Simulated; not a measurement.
# CaS (Oldhamite, Fm-3m): from the cell to its phonons

How does CaS (Oldhamite, Fm-3m) vibrate, and is this structure a minimum?

Program: an electronic-structure code. Level of theory: DFT PBE, scalar-relativistic, plane waves, PAW; PAW set soft_1. Results are calculated unless marked as measured.

Report form: the programs' logs are mostly left out.

The database entry behind the starting cell differs from later determinations by our own check (0.1 to 0.3 % short, probably kX units), so it need not match the best structure at ambient conditions.

## Step 1: Starting point

The structure is cubic, space group Fm-3m (No. 225). The conventional cell has a = 5.686 Å, b = 5.686 Å, c = 5.686 Å, α = 90.00°, β = 90.00°, γ = 90.00°. Nearest to Ca lie 6 S at 2.84 Å. S has 6 Ca at 2.84 Å nearest. Farther neighbours and most contacts between anions are not listed.

## Step 2: Bringing the structure to rest

Harmonic phonons are second derivatives at a point where the forces vanish, and they are wanted at zero stress, so atoms and cell are relaxed first.

input.yaml reads:

```yaml
crystal:
  lattice:
    - [0.0, 2.843, 2.843]
    - [2.843, 0.0, 2.843]
    - [2.843, 2.843, 0.0]
  atoms:
    - { symbol: Ca, position: [0.0, 0.0, 0.0] }
    - { symbol: S, position: [0.5, 0.5, 0.5] }
kpoints:
  mp_grid: { grid: [8, 8, 8] }
hamiltonian:
  xc: pbe
  pseudopotentials: { kind: paw, paw: { folder: soft_1 } }
scf:
  occupations: { method: gaussian, width: 0.02 }
output:
  forces: true
  stress: true
  eigenvalues: true
relax:
  adjacent_minimum: "off"
  f_tol: 0.005
  max_steps: 80
  cell: { stress_tol: 0.05 }
```

Command:

```bash
$ dft run input.yaml --threads 4 --pin off --max-ram 10240MiB --backend cpu --events-out ev --progress --plain --runs-dir out
```

Run time: 1.6 s. Hardware: 4 threads of Arm Neoverse V1, shared host; peak memory 0.3 GiB; 5.3 s of CPU time.

The steps of the relaxation:

```
step  energy less that of the first step (eV)  largest force component (eV/Å)  pressure (GPa)  volume (Å³)
   1                                   0.0000                          0.0000            0.79        45.96
   2                                  -0.0011                          0.0000           -0.41        46.92
   3                                  -0.0015                          0.0000           -0.01        46.59
  4*                                  -0.0015                          0.0000           -0.01        46.59
```

Relaxation steps marked * repeat the geometry before them on a plane-wave basis chosen anew for their cell, so energy and pressure can jump there.

Forces are held to the 48 operations that the run works with; a distortion that breaks them can't arise in this run.

| conventional cell, symmetrised | before | after | change |
| --- | --- | --- | --- |
| a (Å) | 5.686 | 5.712 | +0.5 % |
| b (Å) | 5.686 | 5.712 | +0.5 % |
| c (Å) | 5.686 | 5.712 | +0.5 % |
| volume (Å³/atom) | 22.98 | 23.29 | +1.4 % |

The relaxed structure:

```cif
data_structure
_symmetry_space_group_name_H-M 'P 1'
_symmetry_Int_Tables_number 1
_cell_length_a 4.0389
_cell_length_b 4.0389
_cell_length_c 4.0389
_cell_angle_alpha 60.000
_cell_angle_beta 60.000
_cell_angle_gamma 60.000
_cell_volume 46.59
loop_
_atom_site_label
_atom_site_type_symbol
_atom_site_fract_x
_atom_site_fract_y
_atom_site_fract_z
_atom_site_occupancy
Ca1 Ca 0.00000 0.00000 0.00000 1
S2 S 0.50000 0.50000 0.50000 1
```

This step gave:

```yaml
pressure: -0.008181 GPa
gap_on_the_k_mesh: 2.381 eV
volume_per_atom: 23.29 Å³
direct_gap_on_mesh: 3.181 eV
```

In this step the volume went from 22.98 to 23.29 Å³/atom.

## Step 3: Relaxing to small forces for the phonons

Phonons need a cell at rest on their own settings, so the relaxation is repeated with tight tolerances on forces and stress on the k mesh and occupations of the first response run.

input.yaml, the sections that differ from step 2:

```yaml
crystal:
  lattice:
    - [0.0, 2.8559400276, 2.8559400276]
    - [2.8559400276, 0.0, 2.8559400276]
    - [2.8559400276, 2.8559400276, 0.0]
  atoms:
    - { symbol: Ca, position: [0.0, 0.0, 0.0] }
    - { symbol: S, position: [0.5, 0.5, 0.5] }
scf:
  occupations: { method: fixed }
relax:
  adjacent_minimum: "off"
  f_tol: 0.001
  max_steps: 60
  cell: { stress_tol: 0.01 }
# kpoints, hamiltonian, output: as in step 2
```

The job ended after 0.93 s (4 threads; peak memory 0.29 GiB).

Little changed from the start: no atom moved by 0.005 Å and no cell edge by 0.1 %.

Numbers from this step:

| Quantity | Value |
| --- | --- |
| pressure | -0.008183 GPa |

The forces vanish by symmetry and the pressure is -0.008 GPa, within the tolerances set. The cell now holds 23.29 Å³/atom.

## Step 4: Modes at Γ

The zone centre comes first: it holds the modes that light can see, as far as symmetry allows. The response to a homogeneous field gives the Born charges and the dielectric tensor.

input.yaml, the sections that differ from step 3:

```yaml
output:
  eigenvalues: true
phonons:
  method: dfpt
  dielectric: true
  rigid_motions: translations
# crystal, kpoints, hamiltonian, scf: as in step 3
# relax: removed
```

Run time: 9.3 s. Hardware: 4 threads; peak memory 0.42 GiB.

Numbers from this step:

* sum-rule residual before enforcement: 5.38e-5 eV/Å²
* miss of the charge sum rule: 8.56e-4 e
* estimated error of the dielectric tensor: 0.01216
* estimated error of the Born charges: 0.01110 e
* point group: m-3m
* highest optical mode at the zone centre (no LO-TO term): 214.7 cm⁻¹
* lowest optical zone-centre mode: 214.7 cm⁻¹
* mean high-frequency dielectric constant: 4.987
* largest Born charge (third of the trace): 2.365 e
* mean static dielectric constant: 12.18
* top of the zone-centre spectrum with the field: 335.6 cm⁻¹

Without the LO-TO term. Patterns of degenerate modes are one choice out of their space. The modes at Γ (shares of kinetic energy by element, %):

```
mode  frequency (cm⁻¹)  symmetry  Ca %  S %
   1               0.0  acoustic    56   44
   2               0.0  acoustic    56   44
   3               0.0  acoustic    56   44
   4             214.7       T1u    44   56
   5             214.7       T1u    44   56
   6             214.7       T1u    44   56
```

Displacements in mode 6 (214.7 cm⁻¹), the largest set to 1:
```
Ca1  0.00 -0.74 -0.80
S2   0.00  0.93  1.00
```

Optical modes at the zone centre, without and with the macroscopic field of the longitudinal modes; each column is sorted by frequency, so a row need not hold one and the same mode. Modes with and without the field, by row:

```
rank among optical modes  no field (cm⁻¹)  q along (1, 0, 0) (cm⁻¹)
                       1            214.7                     214.7
                       2            214.7                     214.7
                       3            214.7                     335.6
```

Born charge (rows field, columns displacement) (e), principal values of the symmetric part by kind of site:

```csv
atom,atoms with these values,low,middle,high,mean
Ca1,1,2.37,2.37,2.37,2.37
S2,1,-2.37,-2.37,-2.37,-2.37
```

In full for S2:

```
-2.37  0.00  0.00
 0.00 -2.37  0.00
 0.00  0.00 -2.37
```

High-frequency dielectric tensor:

```
4.99 0.00 0.00
0.00 4.99 0.00
0.00 0.00 4.99
```

Static dielectric tensor (ions relaxed, fixed cell):

```
12.18  0.00  0.00
 0.00 12.18  0.00
 0.00  0.00 12.18
```

Transverse modes. Lines of the infrared spectrum (strongest = 100):

```
position (cm⁻¹)  label  relative intensity
            215    T1u                 100
```

Before it was imposed, the acoustic sum rule was missed by 5.4e-5 eV/Å² and the charge sum rule by 8.6e-4 e. Small misses are needed for a sound result but don't prove that mesh and cutoff are converged. The lowest optical mode is real, 215 cm⁻¹.

## Step 5: Phonons on a q mesh

Stability and thermal properties need the whole zone. Linear response on a 4×4×4 q mesh gives force constants as far as a supercell of that size would, and the tensors from the zone-centre run are typed in so that the long-range dipole term is interpolated apart.

input.yaml, the sections that differ from step 4:

```yaml
phonons:
  method: dfpt
  qmesh: [4, 4, 4]
  temperatures: { t_max: 1000, t_step: 50 }
  qpath:
    path:
      - [[0.0, 0.0, 0.0], [0.5, 0.0, 0.5], [0.625, 0.25, 0.625]]
      - [[0.375, 0.375, 0.75], [0.0, 0.0, 0.0], [0.5, 0.5, 0.5], [0.5, 0.25, 0.75], [0.5, 0.0, 0.5]]
    npoints: 10
  non_analytic_term:
    high_frequency_dielectric_tensor: [[4.9868, 0.0, 0.0], [0.0, 4.9868, 0.0], [0.0, 0.0, 4.9868]]
    born_effective_charges:
      - { species: Ca, tensor: [[2.365, 0.0, 0.0], [0.0, 2.365, 0.0], [0.0, 0.0, 2.365]] }
      - { species: S, tensor: [[-2.365, 0.0, 0.0], [0.0, -2.365, 0.0], [0.0, 0.0, -2.365]] }
    source: "zone-centre run at this cell"
# crystal, kpoints, hamiltonian, scf, output: as in step 4
```

It took 65 s on 4 threads; peak memory 0.88 GiB; 4.2 min of CPU time.

Numbers from this step:

* sum-rule residual before enforcement: 5.86e-5 eV/Å²
* lowest frequency on the path: 0 cm⁻¹
* highest frequency on the path or at a solved wavevector: 335.6 cm⁻¹
* mean frequency: 191.8 cm⁻¹
* Debye temperature (second moment): 370 K
* logarithmic mean frequency: 183.2 cm⁻¹
* lowest mode on the q mesh (acoustic modes at Γ apart): 88.93 cm⁻¹
* zero-point energy per atom: 35.67 meV
* heat capacity at 300 K: 23.15 J/(mol atoms K)
* vibrational entropy at 300 K: 29.10 J/(mol atoms K)

Frequencies (cm⁻¹) solved at each irreducible wavevector; negative means imaginary. Frequencies by wavevector, by row:

| q in reciprocal lattice units | star | mode 1 | mode 2 | mode 3 | mode 4 | mode 5 | mode 6 |
| --- | --- | --- | --- | --- | --- | --- | --- |
| 0 0 0 | 1 | 0 | 0 | 0 | 214.7 | 214.7 | 214.7 |
| 0 0 0.25 | 8 | 97.8 | 97.8 | 152 | 208.9 | 208.9 | 321.2 |
| 0 0 -0.5 | 4 | 154 | 154 | 188.8 | 188.8 | 260.1 | 269.3 |
| 0 0.25 0.25 | 6 | 88.9 | 88.9 | 172.2 | 219.8 | 219.8 | 276.1 |
| 0 0.25 -0.5 | 24 | 133.7 | 157.4 | 194.3 | 209.7 | 226.5 | 254.8 |
| 0 0.25 -0.25 | 12 | 132.1 | 149.6 | 191.9 | 210.4 | 227.7 | 269.1 |
| 0 -0.5 -0.5 | 3 | 119.5 | 119.5 | 179.2 | 223.2 | 223.2 | 242.8 |
| 0.25 -0.5 -0.25 | 6 | 157.2 | 157.2 | 187.1 | 215 | 233.9 | 233.9 |

Interpolated from a 4×4×4 q mesh, with the LO-TO term (at Γ the limit along the path; where Γ stands inside the path, tables give the limit on arrival). Phonon branches along the path, in cm⁻¹:

| point | branch 1 | branch 2 | branch 3 | branch 4 | branch 5 | branch 6 |
| --- | --- | --- | --- | --- | --- | --- |
| Γ | 0 | 0 | 0 | 215 | 215 | 336 |
| halfway | 89 | 89 | 172 | 220 | 220 | 276 |
| X | 120 | 120 | 179 | 223 | 223 | 243 |
| halfway | 125 | 139 | 177 | 220 | 230 | 241 |
| U | 140 | 169 | 180 | 210 | 237 | 240 |
| jump to K | 140 | 169 | 180 | 210 | 237 | 240 |
| halfway | 106 | 123 | 174 | 199 | 224 | 299 |
| Γ | 0 | 0 | 0 | 215 | 215 | 336 |
| halfway | 98 | 98 | 152 | 209 | 209 | 321 |
| L | 154 | 154 | 189 | 189 | 260 | 269 |
| halfway | 153 | 156 | 199 | 207 | 238 | 251 |
| W | 157 | 157 | 187 | 215 | 234 | 234 |
| halfway | 133 | 150 | 174 | 224 | 227 | 240 |
| X | 120 | 120 | 179 | 223 | 223 | 243 |

Tetrahedra on a 20×20×20 mesh, mean over bins of 5 cm-1. Interpolated from a 4×4×4 q mesh. Table of phonon density of states by wavenumber; read off at these points:

```csv
wavenumber (cm⁻¹),phonon density of states (1/cm⁻¹/cell)
2,0
12,5.0e-5
22,2.4e-4
28,3.9e-4
38,7.7e-4
48,0.00133
58,0.00214
68,0.0032
72,0.00389
82,0.0056
92,0.00802
102,0.0112
112,0.0159
122,0.0250
128,0.0266
138,0.0306
148,0.0393
158,0.0524
168,0.00656
172,0.00557
182,0.0152
192,0.0747
202,0.0296
212,0.0625
218,0.0799
228,0.0418
238,0.0234
242,0.0421
248,0.0224
258,0.0137
268,0.0106
272,0.00979
282,0.00803
292,0.0069
302,0.00594
312,0.00498
318,0.00444
328,0.003
338,1.0e-5
```

The partial phonon density of states has structure finer than the step of the table below, so its rows give means over 20 cm⁻¹, whole bins alone (the curve runs from -10 to 355 cm⁻¹). Peaks (cm⁻¹: height): Ca 155.2: 0.0477, 194.2: 0.0215, 219.4: 0.0312; S 136.8: 0.00905, 194.2: 0.0457, 219.4: 0.0444, 242.4: 0.0294.

Phonopy on the run's constants, 17x17x17 mesh, Gaussian sigma 2.6 cm-1. Interpolated from a 4×4×4 q mesh. Partial phonon density of states against wavenumber; means over each step; values in 1/cm⁻¹/cell:

```csv
wavenumber (cm⁻¹),Ca,S
0,1.7e-5,1.3e-5
20,1.5e-4,1.2e-4
40,5.8e-4,4.5e-4
60,0.00135,0.00101
80,0.00311,0.00217
100,0.00646,0.00398
120,0.0145,0.00748
140,0.0245,0.00833
160,0.0273,0.00509
180,0.00960,0.00673
200,0.0156,0.0345
220,0.0246,0.0369
240,0.00966,0.0232
260,0.00419,0.00955
280,0.00359,0.00464
300,0.00284,0.00341
320,0.00185,0.00224
340,2.3e-4,2.9e-4
```

Second derivatives of the energy by pair, one row for each kind of neighbour of each atom listed. Each entry sums the pair over the periodic images of the supercell that the q mesh stands for, and in a polar crystal it holds the long-range dipole part too. Force constants by pair, by row:

```csv
atom,neighbour,distance (Å),third of the trace (eV/Å²),along the pair's line (eV/Å²)
Ca1,itself,0,5.052,–
Ca1,S,2.856,-0.6879,-1.169
Ca1,Ca,4.039,-0.0272,-0.7165
Ca1,S,4.947,-0.0182,0.1858
Ca1,Ca,5.712,-0.1423,-0.4096
Ca1,S,6.386,0.0281,0.1646
Ca1,Ca,6.996,-0.0124,-0.0929
S2,itself,0,5.268,–
S2,Ca,2.856,-0.6879,-1.169
S2,S,4.039,-0.0742,-0.5651
S2,Ca,4.947,-0.0182,0.1858
S2,S,5.712,-0.0726,-0.2953
S2,Ca,6.386,0.0281,0.1646
S2,S,6.996,-0.0131,-0.0844
```

Harmonic thermodynamic functions per atom, from the density of states. Interpolated from a 4×4×4 q mesh. Thermodynamic functions, by row:

```csv
T (K),F_vib (meV/atom),S (J/mol-atom/K),C_V (J/mol-atom/K)
0,35.67,0,0
50,35.49,1.468,4.34
100,33.24,7.616,13.85
200,18.59,20.07,21.17
300,-7.13,29.1,23.15
400,-40.95,35.88,23.91
500,-81.02,41.25,24.27
600,-126.2,45.7,24.48
700,-175.5,49.48,24.6
800,-228.6,52.77,24.68
900,-284.8,55.68,24.73
1000,-343.9,58.29,24.77
```

Harmonic mean-square displacement, third of the trace. Interpolated from a 4×4×4 q mesh. Mean square displacements, by row:

```
T (K)  Ca1 U_eq (Å²)  S2 U_eq (Å²)
    0        0.00264        0.0028
  100        0.00359       0.00358
  300        0.00838       0.00783
  600        0.01626       0.01505
```

Symmetry leaves 8 wavevectors to solve. The lowest mode among them, the acoustic zeros apart, lies at q = (0, 0.25, 0.25) and is real, 88.9 cm⁻¹.

## Step 6: Finite displacements in a supercell

Finite displacements in a 2×2×2 supercell give force constants from forces alone. They are exact at the wavevectors that the supercell holds, where they check the linear-response result.

input.yaml, as its differences from that of step 5:

```diff
@@ -18,4 +18,4 @@
 phonons:
-  method: dfpt
-  qmesh: [4, 4, 4]
+  method: fd
+  supercell: [2, 2, 2]
   temperatures: { t_max: 1000, t_step: 50 }
```

The job ended after 18 s (4 threads; peak memory 1 GiB; 65 s of CPU time).

Numbers from this step:

| Item | Value |
| --- | --- |
| atoms in the supercell | 16 |
| sum-rule residual before enforcement | 1.75e-4 eV/Å² |

Interpolated from a 2×2×2 supercell, rough between the solved points, with the LO-TO term (at Γ the limit along the path; where Γ stands inside the path, tables give the limit on arrival). Phonon branches along the path, in cm⁻¹:

| point | branch 1 | branch 2 | branch 3 | branch 4 | branch 5 | branch 6 |
| --- | --- | --- | --- | --- | --- | --- |
| Γ | 0 | 0 | 0 | 215 | 215 | 336 |
| halfway | 98 | 98 | 173 | 224 | 224 | 278 |
| X | 120 | 120 | 179 | 223 | 223 | 243 |
| halfway | 122 | 139 | 177 | 220 | 226 | 242 |
| U | 128 | 170 | 181 | 211 | 229 | 241 |
| jump to K | 128 | 170 | 181 | 211 | 229 | 241 |
| halfway | 114 | 125 | 176 | 189 | 229 | 298 |
| Γ | 0 | 0 | 0 | 215 | 215 | 336 |
| halfway | 103 | 103 | 156 | 205 | 205 | 320 |
| L | 154 | 154 | 189 | 189 | 260 | 269 |
| halfway | 144 | 154 | 202 | 206 | 243 | 244 |
| W | 158 | 158 | 178 | 201 | 237 | 237 |
| halfway | 133 | 145 | 174 | 217 | 228 | 241 |
| X | 120 | 120 | 179 | 223 | 223 | 243 |

Tetrahedra on a 20×20×20 mesh, mean over bins of 5 cm-1. Interpolated from a 2×2×2 supercell, rough between the solved points. Table of phonon density of states by wavenumber; read off at these points:

wavenumber (cm⁻¹), phonon density of states (1/cm⁻¹/cell) and a bar:
```
        2     0.0000 
       18     0.0001 
       32     0.0004 
       52     0.0014 #
       68     0.0025 #
       82     0.0043 ##
       98     0.0073 ###
      112     0.0140 ######
      132     0.0356 ################
      142     0.0533 #########################
      148     0.0379 #################
      162     0.0199 #########
      178     0.0175 ########
      188     0.0570 ##########################
      192     0.0413 ###################
      208     0.0445 #####################
      222     0.0650 ##############################
      228     0.0482 ######################
      232     0.0597 ############################
      242     0.0396 ##################
      258     0.0111 #####
      272     0.0096 ####
      288     0.0075 ###
      308     0.0054 ###
      322     0.0036 ##
      338     0.0000
```

At Γ the two methods differ by at most 0.0 cm⁻¹.

## Step 7: Results

```json
{
 "space group after relaxation (within 0.01 Å)": "Fm-3m",
 "volume per atom": "23.3 Å³",
 "gap on the k-mesh": "2.38 eV",
 "highest optical mode at the zone centre (no LO-TO term)": "215 cm⁻¹",
 "top of the zone-centre spectrum with the field": "336 cm⁻¹",
 "lowest optical zone-centre mode": "215 cm⁻¹",
 "mean high-frequency dielectric constant": "4.99",
 "mean static dielectric constant": "12.2",
 "largest Born charge (third of the trace)": "2.37 e",
 "lowest mode on the q mesh (acoustic modes at Γ apart)": "88.9 cm⁻¹",
 "highest frequency on the path or at a solved wavevector": "336 cm⁻¹",
 "zero-point energy per atom": "35.7 meV",
 "heat capacity at 300 K": "23.1 J/(mol atoms K)",
 "vibrational entropy at 300 K": "29.1 J/(mol atoms K)",
 "Debye temperature (second moment)": "370 K",
 "imaginary modes on the 4×4×4 q mesh": "none"
}
```

**Reading.** The structure is a minimum as far as tested: no mode is imaginary at the 8 irreducible wavevectors of the 4×4×4 mesh, and the softest away from the acoustic zeros lies at 89 cm⁻¹. Without the field, the optical modes at Γ form one degenerate level at 215 cm⁻¹. With the macroscopic field of the longitudinal modes the top of the zone-centre spectrum lies at 336 cm⁻¹, against 215 cm⁻¹ without it. Lattice motion raises the mean dielectric constant from 4.987 to 12.18. The strongest infrared line is at 215 cm⁻¹. Finite displacements and linear response differ by 0.0 cm⁻¹ in the highest zone-centre mode. These are harmonic frequencies at zero temperature: anharmonic shifts, linewidths and thermal expansion are left out.

[Logs are printed without paths, hosts, clocks, repeated set-up lines and the standing remarks that a program may print on its own settings, such as how far it seeks lower states.]

[Hosts, paths, dates, database ids (printed as entryN), source tags and the programs' standing remarks are cut or masked in the printed files.]
